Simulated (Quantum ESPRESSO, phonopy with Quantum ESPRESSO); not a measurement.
# AgBr (Fm-3m): a volume series of phonon spectra, part 6 of 8

Aim: how the vibrations of AgBr shift with volume, and the expansion that follows.

Experimental results on record:
- volume expansion coefficient 102.3 1e-6/K near room temperature (given in “Descriptors for thermal expansion in solids”, 2017, arXiv:1701.03966)

Quantum ESPRESSO 7.5; DFT PBE, scalar-relativistic, plane waves, GBRV ultrasoft pseudopotentials.

So far. Step 5 (Born charges and dielectric tensor): The Born charges sum to zero within 0.0067 e; the rest is removed before use. Acoustic frequencies in this log differ from zero by the error of the sum rule, which ph.x does not impose. Step 6 (A displaced supercell): At this level the gap is 0.68 eV on the k-mesh of the self-consistent run, which can miss the band edges.

The database entry behind the starting cell differs from later determinations by our own check (about 0.6 % short of the room-temperature cell), so it need not match the best structure at ambient conditions.

## 8. Phonons, V/V0 1

This step: DFT PBE, scalar-relativistic, plane waves, GBRV ultrasoft pseudopotentials (phonopy with Quantum ESPRESSO 4.10.0 / 7.5).

Run time: 2.5 min. Hardware: 4 threads of Intel Xeon 6975P-C (Granite Rapids), shared host.

This step gave:

* point group: m-3m
* highest frequency: 122.2 cm⁻¹
* Debye temperature from the second moment: 137 K
* lowest frequency on the path: 0 cm⁻¹
* zero-point energy: 0.02493 eV/cell
* Γ frequencies: 0, 0, 0, 73.27, 73.27, 73.27 cm⁻¹ (negative: imaginary)

Phonopy, LO-TO term from ph.x's tensors. The phonon branches at the labelled points (cm⁻¹):

| point | branch 1 | branch 2 | branch 3 | branch 4 | branch 5 | branch 6 |
| --- | --- | --- | --- | --- | --- | --- |
| Γ | 0 | 0 | 0 | 73 | 73 | 118 |
| halfway | 23 | 23 | 72 | 83 | 83 | 99 |
| X | 31 | 31 | 45 | 97 | 97 | 120 |
| halfway | 30 | 41 | 45 | 93 | 98 | 118 |
| U | 29 | 44 | 59 | 83 | 102 | 111 |
| jump to K | 29 | 44 | 59 | 83 | 102 | 111 |
| halfway | 25 | 32 | 52 | 72 | 85 | 113 |
| Γ | 0 | 0 | 0 | 73 | 73 | 118 |
| halfway | 22 | 22 | 64 | 64 | 64 | 121 |
| L | 22 | 22 | 58 | 58 | 92 | 122 |
| halfway | 33 | 39 | 69 | 69 | 90 | 115 |
| W | 40 | 40 | 61 | 82 | 106 | 106 |
| halfway | 34 | 44 | 45 | 91 | 99 | 116 |
| X | 31 | 31 | 45 | 97 | 97 | 120 |

The phonon branches as a text plot (rows in cm⁻¹):

```
    120 |*         *****           *******************        ***
    115 | *             **      ***                   **     *
    109 |  **     *       *   **                        *  **
    104 |    *  **        ****                           ****
     99 |     **      ****  **                          *    ****
     94 |         ******                               *      ***
     89 |       **      *     **                *******      *
     84 |     **         **     *              *          ***
     79 |    *              **** **                     **
     74 |**** **           *    *  ******    **        *
     69 |       **         *             ***          **
     64 |                   **     **       ***     **  **
     59 |    *    *       *      **            *****      **
     53 |                *    ***                           *
     48 |          **                      *
     43 |  **        *******       **                      ******
     38 |              *    **                       ******** *
     33 |          ****       ***        **         * *      ****
     28 |       ***    *******   **               ****
     23 | *   **                *    *      ********
     18 |    *                   ****   *  *
     13 |  **                      **    **
      8 | *                          *  *
      3 |*                            **
         Γ           X  U|K            Γ         L        W     X
```

Harmonic. Thermo, by row:

| T (K) | F_vib (meV/atom) | S (J/mol-atom/K) | C_V (J/mol-atom/K) |
| --- | --- | --- | --- |
| 0 | 12.46 | 0 | 0 |
| 50 | 9.18 | 15.6 | 18.13 |
| 100 | -2.93 | 30.03 | 22.8 |
| 150 | -21.1 | 39.53 | 23.94 |
| 200 | -43.47 | 46.49 | 24.37 |
| 250 | -69.03 | 51.95 | 24.57 |
| 300 | -97.15 | 56.44 | 24.68 |
| 350 | -127.4 | 60.25 | 24.75 |
| 400 | -159.5 | 63.56 | 24.79 |
| 450 | -193.2 | 66.48 | 24.82 |
| 500 | -228.4 | 69.1 | 24.84 |
| 550 | -264.8 | 71.47 | 24.86 |
| 600 | -302.4 | 73.63 | 24.87 |
| 650 | -341.1 | 75.62 | 24.88 |
| 700 | -380.7 | 77.47 | 24.89 |
| 750 | -421.3 | 79.18 | 24.9 |
| 800 | -462.8 | 80.79 | 24.9 |
| 850 | -505.1 | 82.3 | 24.91 |
| 900 | -548.1 | 83.72 | 24.91 |
| 950 | -591.8 | 85.07 | 24.91 |
| 1000 | -636.2 | 86.35 | 24.91 |

The modes has structure finer than the step of the table below, so its rows give means over 5 cm⁻¹, whole bins alone (the curve runs from -10 to 136 cm⁻¹). Peaks (cm⁻¹: height): Ag 30.4: 0.0531, 57.0: 0.0537, 79.0: 0.0442, 113.0: 0.0107; Br 30.4: 0.0538, 79.0: 0.0296, 112.0: 0.0720.

Phonopy on the run's constants, 17x17x17 mesh, Gaussian sigma 2.0 cm⁻¹. Table of modes by wavenumber; means over each step; values in 1/cm⁻¹/cell:

| wavenumber (cm⁻¹) | Ag | Br |
| --- | --- | --- |
| -5 | 7.9e-6 | 4.8e-6 |
| 0 | 8.7e-5 | 6.7e-5 |
| 5 | 7.1e-4 | 5.5e-4 |
| 10 | 0.00250 | 0.00209 |
| 15 | 0.00582 | 0.00536 |
| 20 | 0.0118 | 0.0150 |
| 25 | 0.0248 | 0.0376 |
| 30 | 0.0488 | 0.0519 |
| 35 | 0.0399 | 0.0374 |
| 40 | 0.0390 | 0.0266 |
| 45 | 0.0348 | 0.0163 |
| 50 | 0.0294 | 0.00930 |
| 55 | 0.0494 | 0.0110 |
| 60 | 0.0463 | 0.0135 |
| 65 | 0.0403 | 0.0154 |
| 70 | 0.0316 | 0.0167 |
| 75 | 0.0360 | 0.0244 |
| 80 | 0.0411 | 0.0292 |
| 85 | 0.0348 | 0.0279 |
| 90 | 0.0311 | 0.0282 |
| 95 | 0.0149 | 0.0280 |
| 100 | 0.00840 | 0.0241 |
| 105 | 0.00433 | 0.0234 |
| 110 | 0.00845 | 0.0598 |
| 115 | 0.0101 | 0.0621 |
| 120 | 0.00489 | 0.0302 |
| 125 | 3.9e-4 | 0.00359 |
| 130 | 1.3e-6 | 1.4e-5 |

No LO-TO term. The modes at Γ (shares of kinetic energy by element, %):

| mode | frequency (cm⁻¹) | symmetry | Ag % | Br % |
| --- | --- | --- | --- | --- |
| 1 | 0.0 | T1u | 57 | 43 |
| 2 | 0.0 | T1u | 57 | 43 |
| 3 | 0.0 | T1u | 57 | 43 |
| 4 | 73.3 | T1u | 43 | 57 |
| 5 | 73.3 | T1u | 43 | 57 |
| 6 | 73.3 | T1u | 43 | 57 |

Displacements in mode 4 (73.3 cm⁻¹), the largest set to 1:
```
Ag1 -0.74  0.00  0.00
Br2  1.00  0.00  0.00
```

No mode is imaginary beyond numerical noise along the path.

The time given is that of the 2 pw.x runs on displaced cells behind this step, not all of which are shown.

## 9. Ground state at this cell, V/V0 1.02

A tight ground state at this cell gives the energy and pressure of this member.

This step: DFT PBE, scalar-relativistic, plane waves, GBRV ultrasoft pseudopotentials (Quantum ESPRESSO 7.5).

System of this step: AgBr. Symmetry: Fm-3m, No. 225, cubic system. The conventional cell has a = 5.856 Å, b = 5.856 Å, c = 5.856 Å, α = 90.00°, β = 90.00°, γ = 90.00°. Ag has 6 Br at 2.93 Å nearest. Nearest to Br lie 6 Ag at 2.93 Å. Farther neighbours and most contacts between anions are not listed.

Input file scf.in:

```
 &control
    calculation='scf',
    prefix='x',
    outdir='./tmp',
    pseudo_dir='./pseudo',
    tprnfor=.true.,
    tstress=.true.,
 /
 &system
    ibrav=0,
    nat=2,
    ntyp=2,
    ecutwfc=40.0,
    ecutrho=240.0,
    occupations='fixed',
    nbnd=15,
 /
 &electrons
    conv_thr=1.0d-12,
    mixing_beta=0.7,
    electron_maxstep=100,
 /
ATOMIC_SPECIES
 Ag    107.8682  Ag.upf
 Br     79.9040  Br.upf
CELL_PARAMETERS angstrom
     0.000000000    2.927808599    2.927808599
     2.927808599    0.000000000    2.927808599
     2.927808599    2.927808599    0.000000000
ATOMIC_POSITIONS crystal
 Ag     0.000000000   0.000000000   0.000000000
 Br     0.500000000   0.500000000   0.500000000
K_POINTS automatic
 8 8 8 0 0 0
```

The run is started by

```bash
OMP_NUM_THREADS=1 mpirun -n 4 pw.x -nk 4 -in scf.in > scf.out
```

The program printed:

```text
[banner, memory and clock lines left out]
Program PWSCF v.7.5

     Message from routine setup:
     using ibrav=0 with symmetry is DISCOURAGED, use correct ibrav instead

     G-vector sticks info

     bravais-lattice index     =            0
     lattice parameter (alat)  =       7.8245  a.u.
     unit-cell volume          =     338.7308 (a.u.)^3
     number of atoms/cell      =            2
     number of atomic types    =            2
     number of electrons       =        26.00
[...]
atom    2 type  2   force =    -0.00000000    0.00000000    0.00000000

     Total force =     0.000000     Total SCF correction =     0.000000

     Computing stress (Cartesian axis) and pressure

          total   stress  (Ry/bohr**3)                   (kbar)     P=       -8.47
  -0.00005757   0.00000000   0.00000000           -8.47        0.00        0.00
   0.00000000  -0.00005757   0.00000000            0.00       -8.47        0.00
   0.00000000  -0.00000000  -0.00005757            0.00       -0.00       -8.47

     XML data file, charge density, pseudopotentials, collected wavefunctions
[key lines of the parts left out:]
!    total energy              =    -342.51469545 Ry
convergence has been achieved in  11 iterations
```

Elapsed: 3.6 s, on 4 MPI ranks; 14 s of CPU time.

At this level the gap is 0.69 eV on the k-mesh of the self-consistent run, which can miss the band edges.

## 10. Born charges and dielectric tensor

In a polar crystal the Born charges and ε∞ give the long-range dipole term that a finite supercell misses.

Input file ph.in:

```
phonons
 &inputph
    prefix='x',
    outdir='./tmp',
    fildyn='x.dyn',
    tr2_ph=1.0d-18,
    epsil=.true.,
 /
0.000000000 0.000000000 0.000000000
```

scf.in is that of step 9.

The run is started by

```bash
OMP_NUM_THREADS=1 mpirun -n 4 ph.x -nk 4 -in ph.in > ph.out
```

The program printed:

```text
[banner, memory and clock lines left out]
Program PHONON v.7.5

     ./tmp/x.save/

     IMPORTANT: XC functional enforced from input :
     Exchange-correlation= PBE
                           (   1   4   3   4   0   0   0)
     Any further DFT definition will be discarded
     Please, verify this is what you really want

     G-vector sticks info

     Check: negative core charge=   -0.000001
     Reading collected, re-writing distributed wavefunctions in ./tmp/

     Number and degeneracy of irreps per q-point
       N         xq(1)         xq(2)         xq(3)   N irreps
[...]
freq (    1) =       0.129193 [THz] =       4.309424 [cm-1]
     freq (    2) =       0.129193 [THz] =       4.309424 [cm-1]
     freq (    3) =       0.129193 [THz] =       4.309424 [cm-1]
     freq (    4) =       2.002234 [THz] =      66.787331 [cm-1]
     freq (    5) =       2.002234 [THz] =      66.787331 [cm-1]
     freq (    6) =       2.002234 [THz] =      66.787331 [cm-1]
 **************************************************************************

     Mode symmetry, O_h (m-3m)  point group:

     freq (   1-   3) =          4.3  [cm-1]   --> T_1u G_15  G_4- I
     freq (   4-   6) =         66.8  [cm-1]   --> T_1u G_15  G_4- I
```

It took 54 s on 4 MPI ranks.

The Born charges sum to zero within 0.0064 e; the rest is removed before use. Acoustic frequencies in this log differ from zero by the error of the sum rule, which ph.x does not impose.

## 11. A displaced supercell

One atom (for the harmonic constants) or a pair of atoms (for the cubic ones) is moved by a few hundredths of an ångström; the forces on all atoms give a column of force constants. The threshold is tight because the forces are small.

System of this step: AgBr. It takes space group Imm2 (No. 44, orthorhombic). Conventional cell: a = 8.281 Å, b = 11.711 Å, c = 8.281 Å, α = 90.00°, β = 90.00°, γ = 90.00°. Nearest to Ag lie 6 Br at 2.91 to 2.94 Å. Ag has 6 Br at 2.93 Å nearest. Nearest to Ag lie 6 Br at 2.93 Å. Br has 6 Ag at 2.93 Å nearest. Farther neighbours and most contacts between anions are not listed.

Input file disp-00001.in:

```
 &control
    calculation='scf',
    prefix='x',
    outdir='./tmp',
    pseudo_dir='./pseudo',
    tprnfor=.true.,
    disk_io='none',
 /
 &system
    ibrav=0,
    nat=16,
    ntyp=2,
    ecutwfc=40.0,
    ecutrho=240.0,
    occupations='fixed',
    nbnd=106,
 /
 &electrons
    conv_thr=1.0d-11,
    mixing_beta=0.7,
    electron_maxstep=100,
 /
ATOMIC_SPECIES
 Ag    107.8682  Ag.upf
 Br     79.9040  Br.upf
CELL_PARAMETERS angstrom
     0.000000000    5.855617199    5.855617199
     5.855617199    0.000000000    5.855617199
     5.855617199    5.855617199    0.000000000
ATOMIC_POSITIONS crystal
 Ag     0.002415140   0.000000000   0.000000000
 Ag     0.500000000   0.000000000   0.000000000
 Ag     0.000000000   0.500000000   0.000000000
 Ag     0.500000000   0.500000000   0.000000000
 Ag     0.000000000   0.000000000   0.500000000
 Ag     0.500000000   0.000000000   0.500000000
 Ag     0.000000000   0.500000000   0.500000000
 Ag     0.500000000   0.500000000   0.500000000
 Br     0.250000000   0.250000000   0.250000000
 Br     0.750000000   0.250000000   0.250000000
 Br     0.250000000   0.750000000   0.250000000
 Br     0.750000000   0.750000000   0.250000000
 Br     0.250000000   0.250000000   0.750000000
 Br     0.750000000   0.250000000   0.750000000
 Br     0.250000000   0.750000000   0.750000000
 Br     0.750000000   0.750000000   0.750000000
K_POINTS automatic
 3 3 3 0 0 0
```

The run is started by

```bash
OMP_NUM_THREADS=1 mpirun -n 2 pw.x -nk 2 -in disp-00001.in > disp-00001.out
```

The program printed:

```text
[banner, memory and clock lines left out]
Program PWSCF v.7.5

     Message from routine setup:
     using ibrav=0 with symmetry is DISCOURAGED, use correct ibrav instead

     G-vector sticks info

     bravais-lattice index     =            0
     lattice parameter (alat)  =      15.6490  a.u.
     unit-cell volume          =    2709.8461 (a.u.)^3
     number of atoms/cell      =           16
     number of atomic types    =            2
     number of electrons       =       208.00
[...]
atom    1 type  1   force =     0.00000000   -0.00077506   -0.00077506
     atom    2 type  1   force =    -0.00000000    0.00021630    0.00021630
     atom    3 type  1   force =     0.00017790   -0.00000729    0.00003841
[...]
atom   15 type  2   force =    -0.00000171   -0.00003012   -0.00003012
     atom   16 type  2   force =     0.00000037   -0.00000332   -0.00000332

     Total force =     0.001366     Total SCF correction =     0.000004
     Message from routine punch:
     Nothing written, as per user request (disk_io='none')
[key lines of the parts left out:]
!    total energy              =   -2740.11689268 Ry
convergence has been achieved in  14 iterations
```

Elapsed: 2.5 min, on 2 MPI ranks.

## 12. Phonons, V/V0 1.02

This step: DFT PBE, scalar-relativistic, plane waves, GBRV ultrasoft pseudopotentials (phonopy with Quantum ESPRESSO 4.10.0 / 7.5).

Run time: 2.5 min. Hardware: 4 threads; 9.8 min of CPU time.

No mode is imaginary beyond numerical noise along the path. The highest zone-centre mode (no LO–TO term) moved by -8.9 % for a volume change of +2.0 %.

The time given is that of the 2 pw.x runs on displaced cells behind this step, not all of which are shown.

## 13. Ground state at this cell, V/V0 0.98

A tight ground state at this cell gives the energy and pressure of this member.

This step: DFT PBE, scalar-relativistic, plane waves, GBRV ultrasoft pseudopotentials (Quantum ESPRESSO 7.5).

System of this step: AgBr. The structure is cubic, space group Fm-3m (No. 225). Conventional cell: a = 5.778 Å, b = 5.778 Å, c = 5.778 Å, α = 90.00°, β = 90.00°, γ = 90.00°. Nearest to Ag lie 6 Br at 2.89 Å. Nearest to Br lie 6 Ag at 2.89 Å. Farther neighbours and most contacts between anions are not listed.

scf.in, as its differences from that of step 10:

```diff
@@ -26,5 +26,5 @@
 CELL_PARAMETERS angstrom
-     0.000000000    2.927808599    2.927808599
-     2.927808599    0.000000000    2.927808599
-     2.927808599    2.927808599    0.000000000
+     0.000000000    2.889025111    2.889025111
+     2.889025111    0.000000000    2.889025111
+     2.889025111    2.889025111    0.000000000
 ATOMIC_POSITIONS crystal
```

The run is started by

```bash
OMP_NUM_THREADS=1 mpirun -n 4 pw.x -nk 4 -in scf.in > scf.out
```

The program printed:

```text
[banner, memory and clock lines left out]
Program PWSCF v.7.5

     Message from routine setup:
     using ibrav=0 with symmetry is DISCOURAGED, use correct ibrav instead

     G-vector sticks info

     bravais-lattice index     =            0
     lattice parameter (alat)  =       7.7209  a.u.
     unit-cell volume          =     325.4472 (a.u.)^3
     number of atoms/cell      =            2
     number of atomic types    =            2
     number of electrons       =        26.00
[...]
atom    2 type  2   force =     0.00000000    0.00000000    0.00000000

     Total force =     0.000000     Total SCF correction =     0.000000

     Computing stress (Cartesian axis) and pressure

          total   stress  (Ry/bohr**3)                   (kbar)     P=        7.99
   0.00005433  -0.00000000  -0.00000000            7.99       -0.00       -0.00
  -0.00000000   0.00005433  -0.00000000           -0.00        7.99       -0.00
  -0.00000000  -0.00000000   0.00005433           -0.00       -0.00        7.99

     XML data file, charge density, pseudopotentials, collected wavefunctions
[key lines of the parts left out:]
!    total energy              =    -342.51418370 Ry
convergence has been achieved in  11 iterations
```

The job ended after 3.6 s (4 MPI ranks; 14 s of CPU time).

The run ends at a pressure of 0.80 GPa.

## 14. Zone-centre response

In a polar crystal the Born charges and ε∞ give the long-range dipole term that a finite supercell misses.

ph.in is that of step 10.

scf.in is that of step 13.

The run is started by

```bash
OMP_NUM_THREADS=1 mpirun -n 4 ph.x -nk 4 -in ph.in > ph.out
```

The program printed:

```text
[banner, memory and clock lines left out]
Program PHONON v.7.5

     ./tmp/x.save/

     IMPORTANT: XC functional enforced from input :
     Exchange-correlation= PBE
                           (   1   4   3   4   0   0   0)
     Any further DFT definition will be discarded
     Please, verify this is what you really want

     G-vector sticks info

     Check: negative core charge=   -0.000001
     Reading collected, re-writing distributed wavefunctions in ./tmp/

     Number and degeneracy of irreps per q-point
       N         xq(1)         xq(2)         xq(3)   N irreps
[...]
freq (    1) =       0.132934 [THz] =       4.434201 [cm-1]
     freq (    2) =       0.132934 [THz] =       4.434201 [cm-1]
     freq (    3) =       0.132934 [THz] =       4.434201 [cm-1]
     freq (    4) =       2.418970 [THz] =      80.688160 [cm-1]
     freq (    5) =       2.418970 [THz] =      80.688160 [cm-1]
     freq (    6) =       2.418970 [THz] =      80.688160 [cm-1]
 **************************************************************************

     Mode symmetry, O_h (m-3m)  point group:

     freq (   1-   3) =          4.4  [cm-1]   --> T_1u G_15  G_4- I
     freq (   4-   6) =         80.7  [cm-1]   --> T_1u G_15  G_4- I
```

It took 52 s on 4 MPI ranks.

The Born charges sum to zero within 0.0071 e; the rest is removed before use. Acoustic frequencies in this log differ from zero by the error of the sum rule, which ph.x does not impose.

## 15. A displaced supercell

One atom (for the harmonic constants) or a pair of atoms (for the cubic ones) is moved by a few hundredths of an ångström; the forces on all atoms give a column of force constants. The threshold is tight because the forces are small.

System of this step: AgBr. The structure is orthorhombic, space group Imm2 (No. 44). The conventional cell has a = 8.171 Å, b = 11.556 Å, c = 8.171 Å, α = 90.00°, β = 90.00°, γ = 90.00°. Nearest to Ag lie 6 Br at 2.87 to 2.90 Å. Nearest to Ag lie 6 Br at 2.89 Å. Ag has 6 Br at 2.89 Å nearest. Br has 6 Ag at 2.89 Å nearest. Farther neighbours and most contacts between anions are not listed.

disp-00001.in, as its differences from that of step 11:

```diff
@@ -26,7 +26,7 @@
 CELL_PARAMETERS angstrom
-     0.000000000    5.855617199    5.855617199
-     5.855617199    0.000000000    5.855617199
-     5.855617199    5.855617199    0.000000000
+     0.000000000    5.778050222    5.778050222
+     5.778050222    0.000000000    5.778050222
+     5.778050222    5.778050222    0.000000000
 ATOMIC_POSITIONS crystal
- Ag     0.002415140   0.000000000   0.000000000
+ Ag     0.002447562   0.000000000   0.000000000
  Ag     0.500000000   0.000000000   0.000000000
```

The run is started by

```bash
OMP_NUM_THREADS=1 mpirun -n 2 pw.x -nk 2 -in disp-00001.in > disp-00001.out
```

The program printed:

```text
[banner, memory and clock lines left out]
Program PWSCF v.7.5

     Message from routine setup:
     using ibrav=0 with symmetry is DISCOURAGED, use correct ibrav instead

     G-vector sticks info

     bravais-lattice index     =            0
     lattice parameter (alat)  =      15.4417  a.u.
     unit-cell volume          =    2603.5776 (a.u.)^3
     number of atoms/cell      =           16
     number of atomic types    =            2
     number of electrons       =       208.00
[...]
atom    1 type  1   force =    -0.00000000   -0.00100103   -0.00100103
     atom    2 type  1   force =     0.00000000    0.00023206    0.00023206
     atom    3 type  1   force =     0.00018552   -0.00000626    0.00004655
[...]
atom   15 type  2   force =    -0.00000124   -0.00005005   -0.00005005
     atom   16 type  2   force =     0.00000042   -0.00000349   -0.00000349

     Total force =     0.001755     Total SCF correction =     0.000007
     Message from routine punch:
     Nothing written, as per user request (disk_io='none')
[key lines of the parts left out:]
!    total energy              =   -2740.11283936 Ry
convergence has been achieved in  13 iterations
```

It took 2.2 min on 2 MPI ranks; 4.3 min of CPU time.

(Part 6 of 8 ends here.)

[Logs are printed without paths, hosts, clocks, repeated set-up lines and the standing remarks that a program may print on its own settings, such as how far it seeks lower states.]

[Hosts, paths, dates, database ids (printed as entryN), source tags and the programs' standing remarks are cut or masked in the printed files.]

[A step with changed settings may run another functional than the one named; its input shows which.]

[Pressures of single members of a volume series are the stress at the run's cutoff; with an incomplete basis they can lie off −dE/dV of the same runs, and they are not shown converged.]
